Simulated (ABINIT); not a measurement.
# KBr: from the LDA gap to the G₀W₀ gap through the self-energy at the two band edges

Potassium bromide serves as a window material in infrared optics, and its band gap sets the energy needed to make a free electron and a free hole in it. The LDA gap is too small for that purpose. A G₀W₀ run prints a larger one, together with a few matrix elements at each band edge. I want to rebuild the gap from those elements by hand, to see what opens it and whether the plasmon-pole treatment of the screening can be trusted here.

## The equation for one level

The Kohn-Sham orbital φ and the quasiparticle orbital ψ obey

(h + V_xc) φ = ε φ

[h + Σ(E)] ψ = E ψ

where h holds the kinetic energy, the ionic potential and the Hartree potential. I set ψ ≈ φ, because LDA usually gives good orbital shapes in a simple closed-shell salt even where its levels are poor. Projecting the second equation on φ and using the first to remove h gives

E = ε + ⟨Σ(E) − V_xc⟩

The unknown E also stands inside Σ. I expect the shift to be small against the energies on which Σ varies, so I expand about ε, with Σ′ the slope there:

E − ε = ⟨Σ(ε) − V_xc⟩ + Σ′ (E − ε)

E = ε + Z Δ, with Δ = ⟨Σ(ε) − V_xc⟩ and Z = 1/(1 − Σ′)

Near its pole the Green function is 1/[ω − ε − ⟨Σ(ω) − V_xc⟩] ≈ Z/(ω − E), so Z is also the weight of the quasiparticle peak.

## Signs of exchange and correlation

In the GW approximation

Σ(ω) = (i/2π) ∫ dω′ exp(iηω′) G(ω + ω′) W(ω′)

For level n and one intermediate state m, I write W as the bare Coulomb element v_nm plus a single screening mode of energy Ω and positive weight R_nm:

W = v_nm + R_nm [1/(ω′ − Ω + iη) − 1/(ω′ + Ω − iη)]

Closing the contour around the poles gives, for the bare part,

Σˣ = −v_nm for m occupied, and 0 for m empty

and for the screening part

Σᶜ = R_nm/(ω − ε_m + Ω) for m occupied

Σᶜ = R_nm/(ω − ε_m − Ω) for m empty

The real response is a sum of such modes. Exchange pulls down most strongly the level that overlaps most with occupied states, which is the valence top, so it opens the gap. In Σᶜ the occupied states push a level near the gap up and the empty states push it down. The first effect can win at the valence top and the second at the conduction bottom, which closes the gap again. Every term has the slope −R_nm/(…)², so Σ′ < 0 and 0 < Z < 1.

## Numbers

The starting structure came from the Crystallography Open Database.

| quantity | symbol | value | unit | origin |
| --- | --- | --- | --- | --- |
| origin of the cell | cell | measured (diffraction) | – | structure |
| k-point mesh of the calculation | k | 4×4×4 | – | setting of the run |
| bands in the sums | N_b | 95 | – | computed [1] |
| Kohn-Sham level, valence-band top | ε_v | −0.201 | eV | computed [1] |
| exchange self-energy, valence-band top | Σ^x_v | −16.505 | eV | computed [1] |
| correlation self-energy at the Kohn-Sham level, valence-band top | Σ^c_v(ε_v) | 1.837 | eV | computed [1] |
| exchange-correlation potential, valence-band top | V^xc_v | −12.640 | eV | computed [1] |
| slope of the correlation self-energy, valence-band top | Σ'_v | −0.235 | – | computed [1] |
| Kohn-Sham level, conduction-band bottom | ε_c | 3.831 | eV | computed [1] |
| exchange self-energy, conduction-band bottom | Σ^x_c | −3.194 | eV | computed [1] |
| correlation self-energy at the Kohn-Sham level, conduction-band bottom | Σ^c_c(ε_c) | −2.786 | eV | computed [1] |
| exchange-correlation potential, conduction-band bottom | V^xc_c | −7.272 | eV | computed [1] |
| slope of the correlation self-energy, conduction-band bottom | Σ'_c | −0.161 | – | computed [1] |
| k-point of the valence-band top (fractions of the reciprocal vectors) | k_v | (0, 0, 0) | – | computed [1] |
| k-point of the conduction-band bottom | k_c | (0, 0, 0) | – | computed [1] |
| cutoff of the screening | E^χ | 141 | eV | setting of the run |

[1] Computed: ABINIT 10.8.3, G0W0 on LDA, plane waves, norm-conserving pseudopotentials.

Both edges lie at Γ, so the gap on this mesh is direct. Only differences of levels have meaning, since the zero of the potential is arbitrary. The Kohn-Sham gap is

E_g(KS) = 3.831 − (−0.201) = 4.032 eV

**Valence top**

Z_v = 1/(1 + 0.235) = 0.810

Δ_v = −16.505 + 1.837 + 12.640 = −2.028 eV

E_v = −0.201 + 0.810 × (−2.028) = −1.844 eV

**Conduction bottom**

Z_c = 1/(1 + 0.161) = 0.861

Δ_c = −3.194 − 2.786 + 7.272 = 1.292 eV

E_c = 3.831 + 0.861 × 1.292 = 4.943 eV

**Quasiparticle gap**

E_g(GW) = 4.943 − (−1.844) = 6.787 eV

The shifts are one to two eV, while the poles of Σᶜ lie a plasmon energy away, roughly a dozen eV or more. The quadratic term I dropped is of order |Σ′|(E − ε)²/Ω, at most a few hundredths of an eV.

## Where the opening comes from

I now switch the parts on in turn. With bare exchange in place of V_xc, and no correlation,

E_g(x) = 4.032 + (−3.194 + 7.272) − (−16.505 + 12.640) = 11.97 eV

where I cut the sum to two decimals. Adding Σᶜ but keeping Z = 1 gives

E_g(Z=1) = 4.032 + 1.292 + 2.028 = 7.352 eV

The steps are therefore

exchange: 11.97 − 4.032 = +7.94 eV

correlation: 7.352 − 11.97 = −4.62 eV

renormalisation: 6.787 − 7.352 ≈ −0.57 eV

The share of the exchange opening that survives is

f = (6.787 − 4.032)/(11.97 − 4.032) = 0.347

So exchange opens the gap, and correlation, with the energy dependence that enters through Z, takes back about two thirds of that opening. This split depends on the order chosen. The exchange step removes the whole LDA potential, including its correlation part, and Z is itself an effect of correlation, through the energy dependence of Σᶜ.

## Against the full frequency dependence

My matrix elements rest on the Godby-Needs plasmon-pole model, fitted at zero and at one imaginary frequency. The reference is the same G₀W₀ calculation with the computed frequency dependence integrated by contour deformation.

| quantity | by hand | reference | unit | hand value less reference |
| --- | --- | --- | --- | --- |
| gap on the mesh (plasmon-pole screening), against the same calculation with the full frequency dependence (contour deformation) | 6.787 | 6.744 (a) | eV | +0.043 |
| Z of the valence edge, against contour deformation | 0.810 | 0.799 (a) | – | +0.011 (+1.4 %) |

(a) Full calculation, as in [1].

The plasmon-pole gap is 0.043 eV too large. The valence Z explains about half of this: it is 0.011 too high, and multiplied by a Δ_v of about 2 eV that lowers the valence edge by some 0.02 eV too much. The full calculation shows that most of the rest comes from Σᶜ, which the plasmon-pole model puts roughly 0.01 eV too low at the valence top and about as much too high at the conduction bottom; a slightly too large Z_c adds a little. For this gap the plasmon-pole model is adequate.

The test says nothing about errors that both calculations share, so it does not establish the gap of a real crystal. Optical absorption, moreover, starts below the quasiparticle gap, because the electron and hole bind into an exciton.

## What limits the accuracy

The limiting input is Σᶜ. For small errors in the matrix elements at fixed Z,

δE_g = Z_c δΔ_c − Z_v δΔ_v

so an error of 0.1 eV at one edge moves the gap by 0.08 to 0.09 eV, while an equal error at both edges nearly cancels. If the closing by correlation were ten per cent weaker, the gap would grow by about 0.4 eV.

An error of that kind is likely. LDA's small gap makes the electrons too easy to polarise, so the screening is too strong and closes too much; G₀W₀ on LDA usually leaves the gaps of wide-gap ionic solids too small for this reason. The finite band sum probably acts the same way. Each missing empty state would lower both edges, and I expect the compact bromine p state at the valence top to drop further than the spread-out conduction state.

Σˣ and V_xc need care of another kind. At the valence top each is several times Δ_v, so a one per cent mismatch in Σˣ_v, for instance from treating core electrons differently in the two terms, would already shift the gap by more than 0.1 eV.

Measured cost of this study's runs, whether or not they are used above (ABINIT, LDA, KBr, 2 atoms, cutoff 32 Ha), all on 4 MPI ranks of Arm Neoverse V2, shared host:

| run | k-mesh | bands | screening cutoff | frequencies | wall time |
| --- | --- | --- | --- | --- | --- |
| SCF | 6×6×6 | – | – | – | 8.2 s |
| bands | – | – | – | – | 18 s |
| states at fixed density | 4×4×4 | 230 | – | – | 1.8 min |
| screening | 4×4×4 | 34 | 2.8 Ha | plasmon pole | 6.3 s |
| screening | 4×4×4 | 95 | 5.2 Ha | plasmon pole | 21 s |
| G0W0 self-energy | 4×4×4 | 95 | 5.2 Ha | plasmon pole | 6.7 s |
| screening | 4×4×4 | 95 | 5.2 Ha | – | 39 s |
| G0W0 self-energy | 4×4×4 | 95 | 5.2 Ha | contour deformation | 5.5 s |

Each time is that of one step. Some steps read the files of earlier runs, which need not all be listed here.
